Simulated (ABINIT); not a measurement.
## Zero-point renormalisation of the gap of GeI2 by perturbation theory

Aim: the zero-point and thermal shift of the gap of GeI2 in non-adiabatic Allen–Heine–Cardona theory.

Method: DFT PBEsol, scalar-relativistic, plane waves, PseudoDojo norm-conserving pseudopotentials, in ABINIT 10.8.3.

The database entry behind the starting cell has ideal inner coordinates that were not refined, so it need not match the best structure at ambient conditions.

## Step 1: Starting point

It takes space group P-3m1 (No. 164, trigonal). Conventional cell: a = 4.130 Å, b = 4.130 Å, c = 6.790 Å, α = 90.00°, β = 90.00°, γ = 120.00°. Nearest to Ge lie 6 I at 2.93 Å. Nearest to I lie 3 Ge at 2.93 Å. Farther neighbours and most contacts between anions are not listed.

As a file:

```cif
data_structure
_symmetry_space_group_name_H-M 'P 1'
_symmetry_Int_Tables_number 1
_cell_length_a 4.1300
_cell_length_b 4.1300
_cell_length_c 6.7900
_cell_angle_alpha 90.000
_cell_angle_beta 90.000
_cell_angle_gamma 120.000
_cell_volume 100.30
loop_
_atom_site_label
_atom_site_type_symbol
_atom_site_fract_x
_atom_site_fract_y
_atom_site_fract_z
_atom_site_occupancy
Ge1 Ge 0.00000 0.00000 0.00000 1
I2 I 0.33333 0.66667 0.25000 1
I3 I 0.66667 0.33333 0.75000 1
```

## Step 2: Relaxing the structure

Band edges move by tens of meV for each per cent of volume, so cell and ions are relaxed before anything is read from the bands.

relax.abi

```
# relaxation
ionmov 2
optcell 2
ecutsm 0.5
dilatmx 1.08
ntime 40
tolmxf 2.0d-06
tolvrs 1.0d-14
prtwf 0
prtden 0
chksymtnons 0

# basis, mesh and filling
ecut 39.0
ngkpt 6 6 4
nshiftk 1
shiftk 0.0 0.0 0.0
istwfk *1
occopt 1
nband 14
nstep 100
diemac 9.0
prtebands 0
prtgsr 0

# cell and atoms
acell 7.804568895 7.804568899 12.83124039
rprim 
    1.0 0.0 0.0
    -0.4999999998 0.8660254039 0.0
    0.0 0.0 1.0
ntypat 2
znucl 32 53
natom 3
typat 1 2 2
xred 
    0.0 0.0 0.0
    0.33333333 0.66666667 0.25
    0.66666667 0.33333333 0.75
pp_dirpath "./pseudo"
pseudos "Ge.upf, I.upf"
```

Run with:

```bash
$ OMP_NUM_THREADS=1 mpirun -n 8 abinit relax.abi > relax.log
```

Numbers of over 12 decimals in the logs are rounded to 6 here.

Output:

```text
- input  file    -> relax.abi
- output file    -> relax.abo
- root for input  files -> relaxi
- root for output files -> relaxo

 Symmetries : space group P-3 m 1 (#164); Bravais hP (primitive hexag.)
================================================================================
 Values of the parameters that define the memory need of the present run
     intxc =       0    ionmov =       2      iscf =       7    lmnmax =       6
[...]
xangst      8.4772126922E-27  1.6376856677E-26  7.5706151845E-21
[...]
xcart      1.6019610299E-26  3.0947773924E-26  1.4306389303E-20
[...]
xred      4.2700196720E-27  4.5028915607E-27  1.0972465308E-21
                       3.3333333333E-01  6.6666666667E-01  2.5123480901E-01
                       6.6666666667E-01  3.3333333333E-01  7.4876519099E-01
            znucl       32.00000   53.00000

================================================================================
[key lines of the parts left out:]
pressure_GPa:  -7.3380E-05
Total energy (etotal) [Ha]= -1.15140902084061E+02
```

Run time: 4.3 min. Hardware: 8 MPI ranks of Arm Neoverse V2, shared host; peak memory 0.13 GiB; 35 min of CPU time.

Step by step:

| step | energy less that of the first step (eV) | largest force (eV/Å) | volume (Å³) |
| --- | --- | --- | --- |
| 1 | 0.0000 | 0.3083 | 100.30 |
| 2 | -0.0081 | 0.2586 | 100.88 |
| 3 | -0.0306 | 0.0094 | 104.30 |
| 4 | -0.0307 | 0.0241 | 104.52 |
| 5 | -0.0307 | 0.0266 | 104.59 |
| 6 | -0.0308 | 0.0297 | 104.85 |
| 7 | -0.0310 | 0.0242 | 105.05 |
| 8 | -0.0310 | 0.0118 | 105.12 |
| 9 | -0.0311 | 0.0047 | 105.08 |
| 10 | -0.0311 | 0.0031 | 105.05 |
| 11 | -0.0311 | 0.0024 | 105.04 |
| 12 | -0.0311 | 0.0010 | 105.02 |
| 13 | -0.0311 | 0.0007 | 105.03 |
| 14 | -0.0311 | 0.0023 | 105.11 |
| 15 | -0.0311 | 0.0023 | 105.25 |
| 16 | -0.0311 | 0.0010 | 105.36 |
| 17 | -0.0311 | 0.0002 | 105.39 |
| 18 | -0.0311 | 0.0000 | 105.38 |

| conventional cell, symmetrised | before | after | change |
| --- | --- | --- | --- |
| a (Å) | 4.130 | 4.200 | +1.7 % |
| b (Å) | 4.130 | 4.200 | +1.7 % |
| c (Å) | 6.790 | 6.900 | +1.6 % |
| volume (Å³/atom) | 33.43 | 35.13 | +5.1 % |

Final coordinates:

```xyz
3
Lattice="4.1996 0.0000 0.0000 -2.0998 3.6370 0.0000 0.0000 0.0000 6.8996" Properties=species:S:1:pos:R:3 pbc="T T T"
Ge    0.0000    0.0000    0.0000
I     0.0000    2.4246    1.7334
I     2.0998    1.2123    5.1662
```

This step gave:

- free energy: -3133.1436 eV
- volume per atom: 35.13 Å³
- pressure: -7.34e-5 GPa

The cell grew by 5.1 % in volume. From the first step to the last the energy fell by 0.031 eV, and the largest move was 0.009 Å (I2 and 1 other atom alike).

## Step 3: Ground state

The ground state, with its potential written out for the Sternheimer part of the self-energy.

gs.abi

```
# ground state
tolvrs 1.0d-16
prtden 1
prtwf 1

# basis, mesh and filling
ecut 39.0
ngkpt 6 6 4
nshiftk 1
shiftk 0.0 0.0 0.0
istwfk *1
occopt 1
nband 14
nstep 100
diemac 9.0
prtebands 0
prtgsr 0

# cell and atoms
acell 7.936102995 7.936102995 13.03844569
rprim 
    1.0 0.0 0.0
    -0.5 0.8660254038 0.0
    0.0 0.0 1.0
ntypat 2
znucl 32 53
natom 3
typat 1 2 2
xred 
    0.0 0.0 0.0
    0.3333333333 0.6666666667 0.251234809
    0.6666666667 0.3333333333 0.748765191
pp_dirpath "./pseudo"
pseudos "Ge.upf, I.upf"

prtpot 1
```

Run with:

```bash
$ OMP_NUM_THREADS=1 mpirun -n 8 abinit gs.abi > gs.log
```

Output:

```text
- input  file    -> gs.abi
- output file    -> gs.abo
- root for input  files -> gsi
- root for output files -> gso

 Symmetries : space group P-3 m 1 (#164); Bravais hP (primitive hexag.)
================================================================================
 Values of the parameters that define the memory need of the present run
     intxc =       0    ionmov =       0      iscf =       7    lmnmax =       6
     lnmax =       6     mgfft =      75  mpssoang =       3    mqgrid =    3666
[...]
0.04167    0.04167    0.02083    0.04167    0.08333    0.01389
           xangst      0.0000000000E+00  0.0000000000E+00  0.0000000000E+00
[...]
xcart      0.0000000000E+00  0.0000000000E+00  0.0000000000E+00
[...]
xred      0.0000000000E+00  0.0000000000E+00  0.0000000000E+00
                       3.3333333333E-01  6.6666666667E-01  2.5123480900E-01
                       6.6666666667E-01  3.3333333333E-01  7.4876519100E-01
            znucl       32.00000   53.00000

================================================================================
[key lines of the parts left out:]
pressure_GPa:  -1.0552E-02
```

It took 23 s on 8 MPI ranks; peak memory 0.12 GiB.

This step gave:

```yaml
pressure: -0.01055 GPa
```

The run ends at a pressure of -0.01 GPa.

## Step 4: Linear response on the coarse mesh

Phonons and first-order potentials on the 3×3×2 mesh, with the field response for the long-range dipole terms.

dfpt.abi

```
ndtset 7

# common to the responses
getwfk_filepath "gso_WFK"
nqpt 1
kptopt 3
rfphon 1
rfatpol 1 3
rfdir 1 1 1
tolvrs 1.0d-08
prtpot 1
prtwf 0
prepgkk 0

# d/dk
qpt1 0.0 0.0 0.0
kptopt1 2
rfphon1 0
rfelfd1 2
iscf1 -3
tolvrs1 0.0
tolwfr1 1.0d-18
prtwf1 1
prtpot1 0

# zone centre: displacements and field
qpt2 0.0 0.0 0.0
kptopt2 2
rfelfd2 3
getddk2 1

# the other wavevectors
qpt3 0.3333333333 0.0 0.0
qpt4 0.3333333333 0.3333333333 0.0
qpt5 0.0 0.0 0.5
qpt6 0.3333333333 0.0 0.5
qpt7 0.3333333333 0.3333333333 0.5
getwfq_filepath3 "gso_WFK"
getwfq_filepath4 "gso_WFK"
getwfq_filepath5 "gso_WFK"
getwfq_filepath6 "gso_WFK"
getwfq_filepath7 "gso_WFK"

# basis, mesh and filling
ecut 39.0
ngkpt 6 6 4
nshiftk 1
shiftk 0.0 0.0 0.0
istwfk *1
occopt 1
nband 14
nstep 100
diemac 9.0
prtebands 0
prtgsr 0

# cell and atoms
acell 7.936102995 7.936102995 13.03844569
rprim 
    1.0 0.0 0.0
    -0.5 0.8660254038 0.0
    0.0 0.0 1.0
ntypat 2
znucl 32 53
natom 3
typat 1 2 2
xred 
    0.0 0.0 0.0
    0.3333333333 0.6666666667 0.251234809
    0.6666666667 0.3333333333 0.748765191
pp_dirpath "./pseudo"
pseudos "Ge.upf, I.upf"
```

Run with:

```bash
$ OMP_NUM_THREADS=1 mpirun -n 8 abinit dfpt.abi > dfpt.log
```

Output:

```text
- input  file    -> dfpt.abi
- output file    -> dfpt.abo
- root for input  files -> dfpti
- root for output files -> dfpto

 DATASET    1 : space group P-3 m 1 (#164); Bravais hP (primitive hexag.)
================================================================================
 Values of the parameters that define the memory need for DATASET  1 (RF).
     intxc =       0      iscf =      -3    lmnmax =       6     lnmax =       6
     mgfft =      75  mpssoang =       3    mqgrid =    3666     natom =       3
[...]
[...]
                       outvars : Printing only first  50 k-points.
           xangst      0.0000000000E+00  0.0000000000E+00  0.0000000000E+00
[...]
xcart      0.0000000000E+00  0.0000000000E+00  0.0000000000E+00
[...]
xred      0.0000000000E+00  0.0000000000E+00  0.0000000000E+00
                       3.3333333333E-01  6.6666666667E-01  2.5123480900E-01
                       6.6666666667E-01  3.3333333333E-01  7.4876519100E-01
            znucl       32.00000   53.00000

================================================================================
```

Elapsed: 30 min, on 8 MPI ranks; peak memory 0.28 GiB.

ε∞:

```
9.29 0.00 0.00
0.00 9.29 0.00
0.00 0.00 5.66
```

The principal values of the ε∞ are 5.66, 9.29 and 9.29.

## Step 5: Bands for the sum, k-mesh 3×3×2

The sum over wavevectors needs wavefunctions at k + q, with a few empty bands.

nscf3_24.abi

```
# bands on the mesh of the sum
iscf -2
getden_filepath "gso_DEN"
tolwfr 1.0d-16
nbdbuf 4
prtwf 1

# basis, mesh and filling
ecut 39.0
ngkpt 3 3 2
nshiftk 1
shiftk 0.0 0.0 0.0
istwfk *1
occopt 1
nband 28
nstep 100
diemac 9.0
prtebands 0
prtgsr 0

# cell and atoms
acell 7.936102995 7.936102995 13.03844569
rprim 
    1.0 0.0 0.0
    -0.5 0.8660254038 0.0
    0.0 0.0 1.0
ntypat 2
znucl 32 53
natom 3
typat 1 2 2
xred 
    0.0 0.0 0.0
    0.3333333333 0.6666666667 0.251234809
    0.6666666667 0.3333333333 0.748765191
pp_dirpath "./pseudo"
pseudos "Ge.upf, I.upf"
```

Run with:

```bash
$ OMP_NUM_THREADS=1 mpirun -n 8 abinit nscf3_24.abi > nscf3_24.log
```

Output:

```text
- input  file    -> nscf3_24.abi
- output file    -> nscf3_24.abo
- root for input  files -> nscf3_24i
- root for output files -> nscf3_24o

 Symmetries : space group P-3 m 1 (#164); Bravais hP (primitive hexag.)
================================================================================
 Values of the parameters that define the memory need of the present run
     intxc =       0    ionmov =       0      iscf =      -2    lmnmax =       6
     lnmax =       6     mgfft =      75  mpssoang =       3    mqgrid =    3666
[...]
typat      1  2  2
              wtk        0.05556    0.33333    0.11111    0.05556    0.33333    0.11111
           xangst      0.0000000000E+00  0.0000000000E+00  0.0000000000E+00
[...]
xcart      0.0000000000E+00  0.0000000000E+00  0.0000000000E+00
[...]
xred      0.0000000000E+00  0.0000000000E+00  0.0000000000E+00
                       3.3333333333E-01  6.6666666667E-01  2.5123480900E-01
                       6.6666666667E-01  3.3333333333E-01  7.4876519100E-01
            znucl       32.00000   53.00000

================================================================================
```

Wall time 8.9 s (8 MPI ranks); peak memory 0.1 GiB; 70 s of CPU time.

Numbers from this step:

- gap on the mesh of this run: 1.910 eV

## Step 6: Self-energy, k-mesh 3×3×2, fine mesh 3×3×2

The Fan–Migdal and Debye–Waller terms at the band edges. High empty bands enter by the Sternheimer equation, and the divergence of polar coupling at the zone centre is integrated analytically.

eph_q3.abi

```
# electron-phonon self-energy
optdriver 7
eph_task 4
getddb_filepath "merged_DDB"
getdvdb_filepath "merged_DVDB"
getwfk_filepath "nscf3_24o_WFK"
getpot_filepath "gso_POT"
ddb_ngqpt 3 3 2
eph_ngqpt_fine 3 3 2
eph_stern 1
eph_intmeth 1
zcut 0.01 eV
tmesh 0.0 100.0 9
gw_qprange 0
symsigma 1
eph_frohl_ntheta 12
nfreqsp 241
freqspmax 2.4 eV
prtphdos 0
mixprec 1
boxcutmin 1.1
tolwfr 1.0d-14

# basis, mesh and filling
ecut 39.0
ngkpt 3 3 2
nshiftk 1
shiftk 0.0 0.0 0.0
istwfk *1
occopt 1
nband 24
nstep 100
diemac 9.0
prtebands 0
prtgsr 0

# cell and atoms
acell 7.936102995 7.936102995 13.03844569
rprim 
    1.0 0.0 0.0
    -0.5 0.8660254038 0.0
    0.0 0.0 1.0
ntypat 2
znucl 32 53
natom 3
typat 1 2 2
xred 
    0.0 0.0 0.0
    0.3333333333 0.6666666667 0.251234809
    0.6666666667 0.3333333333 0.748765191
pp_dirpath "./pseudo"
pseudos "Ge.upf, I.upf"
```

mrgddb.in

```
merged_DDB
merged
6
dfpto_DS2_DDB
dfpto_DS3_DDB
dfpto_DS4_DDB
dfpto_DS5_DDB
dfpto_DS6_DDB
dfpto_DS7_DDB
```

mrgdv.in

```
merged_DVDB
merged
28
dfpto_DS2_POT1
dfpto_DS2_POT3
dfpto_DS2_POT4
dfpto_DS2_POT6
dfpto_DS3_POT1
dfpto_DS3_POT2
dfpto_DS3_POT3
dfpto_DS3_POT4
dfpto_DS3_POT5
dfpto_DS3_POT6
dfpto_DS4_POT1
dfpto_DS4_POT3
dfpto_DS4_POT4
dfpto_DS4_POT6
dfpto_DS5_POT1
dfpto_DS5_POT3
dfpto_DS5_POT4
dfpto_DS5_POT6
dfpto_DS6_POT1
dfpto_DS6_POT2
dfpto_DS6_POT3
dfpto_DS6_POT4
dfpto_DS6_POT5
dfpto_DS6_POT6
dfpto_DS7_POT1
dfpto_DS7_POT3
dfpto_DS7_POT4
dfpto_DS7_POT6
```

Run with:

```bash
$ OMP_NUM_THREADS=1 mpirun -n 8 abinit eph_q3.abi > eph_q3.log
```

Output:

```text
- input  file    -> eph_q3.abi
- output file    -> eph_q3.abo
- root for input  files -> eph_q3i
- root for output files -> eph_q3o

 Symmetries : space group P-3 m 1 (#164); Bravais hP (primitive hexag.)
================================================================================
 Values of the parameters that define the memory need of the present run
     intxc =       0    ionmov =       0      iscf =       7    lmnmax =       6
     lnmax =       6     mgfft =      45  mpssoang =       3    mqgrid =    3666
[...]
tmesh      0.00000000E+00  1.00000000E+02  9.00000000E+00
            typat      1  2  2
           xangst      0.0000000000E+00  0.0000000000E+00  0.0000000000E+00
[...]
xcart      0.0000000000E+00  0.0000000000E+00  0.0000000000E+00
[...]
xred      0.0000000000E+00  0.0000000000E+00  0.0000000000E+00
                       3.3333333333E-01  6.6666666667E-01  2.5123480900E-01
                       6.6666666667E-01  3.3333333333E-01  7.4876519100E-01
             zcut      3.67493222E-04 Hartree
            znucl       32.00000   53.00000

================================================================================
```

It took 6 s on 8 MPI ranks; peak memory 0.1 GiB; 48 s of CPU time.

Bands 1 to 14 are filled; E_QP and Z are left blank where the level sits near a pole and the linearised equation fails. Self energy, by row:

| T (K) | k1 | k2 | k3 | band | E_KS (eV) | E_QP (eV) | E_QP - E_KS (eV) | Re Sigma(E_KS) (eV) | Im Sigma(E_KS) (eV) | Z | Fan-Migdal (eV) | Debye-Waller (eV) |
| --- | --- | --- | --- | --- | --- | --- | --- | --- | --- | --- | --- | --- |
| 0 | 0 | 0 | 0.5 | 14 | 1.853 | 1.964 | 0.112 | 0.128 | -0.001 | 0.874 | -0.152 | 0.28 |
| 0 | 0 | 0 | 0.5 | 15 | 3.762 | 3.645 | -0.117 | -0.122 | 0 | 0.959 | -0.249 | 0.127 |
| 300 | 0 | 0 | 0.5 | 14 | 1.853 | 1.948 | 0.096 | 0.163 | -0.003 | 0.588 | -2.065 | 2.227 |
| 300 | 0 | 0 | 0.5 | 15 | 3.762 | 3.655 | -0.108 | -0.131 | -0.001 | 0.822 | -1.135 | 1.005 |
| 600 | 0 | 0 | 0.5 | 14 | 1.853 | - | - | 0.206 | -0.006 | - | -4.224 | 4.43 |
| 600 | 0 | 0 | 0.5 | 15 | 3.762 | 3.663 | -0.1 | -0.143 | -0.002 | 0.7 | -2.141 | 1.998 |

Non-adiabatic Allen-Heine-Cardona theory, fixed cell. Shift of the fundamental gap, on the mass shell against temperature:

| temperature (K) | shift of the fundamental gap, on the mass shell (meV) |
| --- | --- |
| 0 | -250 |
| 100 | -259 |
| 200 | -275 |
| 300 | -294 |
| 400 | -312 |
| 500 | -331 |
| 600 | -349 |
| 700 | -368 |
| 800 | -385 |

## Step 7: The electron–phonon self-energy, k-mesh 6×6×4, fine mesh 6×6×4

A denser mesh for the sum, with the potentials interpolated from the coarse one.

eph_q6.abi, as its differences from eph_q3.abi of step 6:

```diff
@@ -5,6 +5,6 @@
 getdvdb_filepath "merged_DVDB"
-getwfk_filepath "nscf3_24o_WFK"
+getwfk_filepath "nscf6_24o_WFK"
 getpot_filepath "gso_POT"
 ddb_ngqpt 3 3 2
-eph_ngqpt_fine 3 3 2
+eph_ngqpt_fine 6 6 4
 eph_stern 1
@@ -25,3 +25,3 @@
 ecut 39.0
-ngkpt 3 3 2
+ngkpt 6 6 4
 nshiftk 1
```

Run with:

```bash
$ OMP_NUM_THREADS=1 mpirun -n 8 abinit eph_q6.abi > eph_q6.log
```

Output:

```text
- input  file    -> eph_q6.abi
- output file    -> eph_q6.abo
- root for input  files -> eph_q6i
- root for output files -> eph_q6o

 Symmetries : space group P-3 m 1 (#164); Bravais hP (primitive hexag.)
================================================================================
 Values of the parameters that define the memory need of the present run
     intxc =       0    ionmov =       0      iscf =       7    lmnmax =       6
     lnmax =       6     mgfft =      45  mpssoang =       3    mqgrid =    3666
[...]
tmesh      0.00000000E+00  1.00000000E+02  9.00000000E+00
            typat      1  2  2
           xangst      0.0000000000E+00  0.0000000000E+00  0.0000000000E+00
[...]
xcart      0.0000000000E+00  0.0000000000E+00  0.0000000000E+00
[...]
xred      0.0000000000E+00  0.0000000000E+00  0.0000000000E+00
                       3.3333333333E-01  6.6666666667E-01  2.5123480900E-01
                       6.6666666667E-01  3.3333333333E-01  7.4876519100E-01
             zcut      3.67493222E-04 Hartree
            znucl       32.00000   53.00000

================================================================================
```

It took 66 s on 8 MPI ranks; peak memory 0.13 GiB.

Bands 1 to 14 are filled; E_QP and Z are left blank where the level sits near a pole and the linearised equation fails. Self energy, by row:

| T (K) | k1 | k2 | k3 | band | E_KS (eV) | E_QP (eV) | E_QP - E_KS (eV) | Re Sigma(E_KS) (eV) | Im Sigma(E_KS) (eV) | Z | Fan-Migdal (eV) | Debye-Waller (eV) |
| --- | --- | --- | --- | --- | --- | --- | --- | --- | --- | --- | --- | --- |
| 0 | 0.1667 | 0 | 0.25 | 14 | 1.926 | 2 | 0.075 | 0.078 | -0.006 | 0.955 | -0.159 | 0.237 |
| 0 | 0.1667 | 0 | 0.25 | 15 | 4.158 | 4.076 | -0.082 | -0.079 | -0.006 | 1.034 | -0.213 | 0.134 |
| 300 | 0.1667 | 0 | 0.25 | 14 | 1.926 | - | - | 0.124 | -0.037 | - | -1.921 | 2.045 |
| 300 | 0.1667 | 0 | 0.25 | 15 | 4.158 | - | - | -0.15 | -0.041 | - | -1.272 | 1.122 |
| 600 | 0.1667 | 0 | 0.25 | 14 | 1.926 | - | - | 0.182 | -0.074 | - | -3.888 | 4.071 |
| 600 | 0.1667 | 0 | 0.25 | 15 | 4.158 | - | - | -0.235 | -0.082 | - | -2.466 | 2.232 |
| 0 | 0 | 0 | 0.5 | 14 | 1.853 | 1.911 | 0.058 | 0.075 | -0.003 | 0.782 | -0.216 | 0.291 |
| 0 | 0 | 0 | 0.5 | 15 | 3.762 | 3.696 | -0.066 | -0.067 | 0 | 0.978 | -0.201 | 0.133 |
| 300 | 0 | 0 | 0.5 | 14 | 1.853 | - | - | 0.136 | -0.013 | - | -2.274 | 2.411 |
| 300 | 0 | 0 | 0.5 | 15 | 3.762 | 3.677 | -0.085 | -0.097 | -0.001 | 0.882 | -1.212 | 1.115 |
| 600 | 0 | 0 | 0.5 | 14 | 1.853 | - | - | 0.215 | -0.027 | - | -4.581 | 4.796 |
| 600 | 0 | 0 | 0.5 | 15 | 3.762 | 3.657 | -0.105 | -0.133 | -0.002 | 0.79 | -2.353 | 2.219 |

Non-adiabatic Allen-Heine-Cardona theory, fixed cell. Shift of the fundamental gap, on the mass shell against temperature:

| temperature (K) | shift of the fundamental gap, on the mass shell (meV) |
| --- | --- |
| 0 | -145 |
| 100 | -162 |
| 200 | -190 |
| 300 | -221 |
| 400 | -253 |
| 500 | -284 |
| 600 | -315 |
| 700 | -348 |
| 800 | -379 |

On the mass shell the zero-point shift moves by +105 meV from the mesh before. The band edge has moved to another point of the mesh, so part of the change comes from another state.

[end of part 1 of 3]

[Launcher and loader lines and one remark on files are left out of these logs.]

[Logs are printed without paths, hosts, clocks, repeated set-up lines and the standing remarks that a program may print on its own settings, such as how far it seeks lower states.]

[Hosts, paths, dates, database ids (printed as entryN), source tags and the programs' standing remarks are cut or masked in the printed files.]
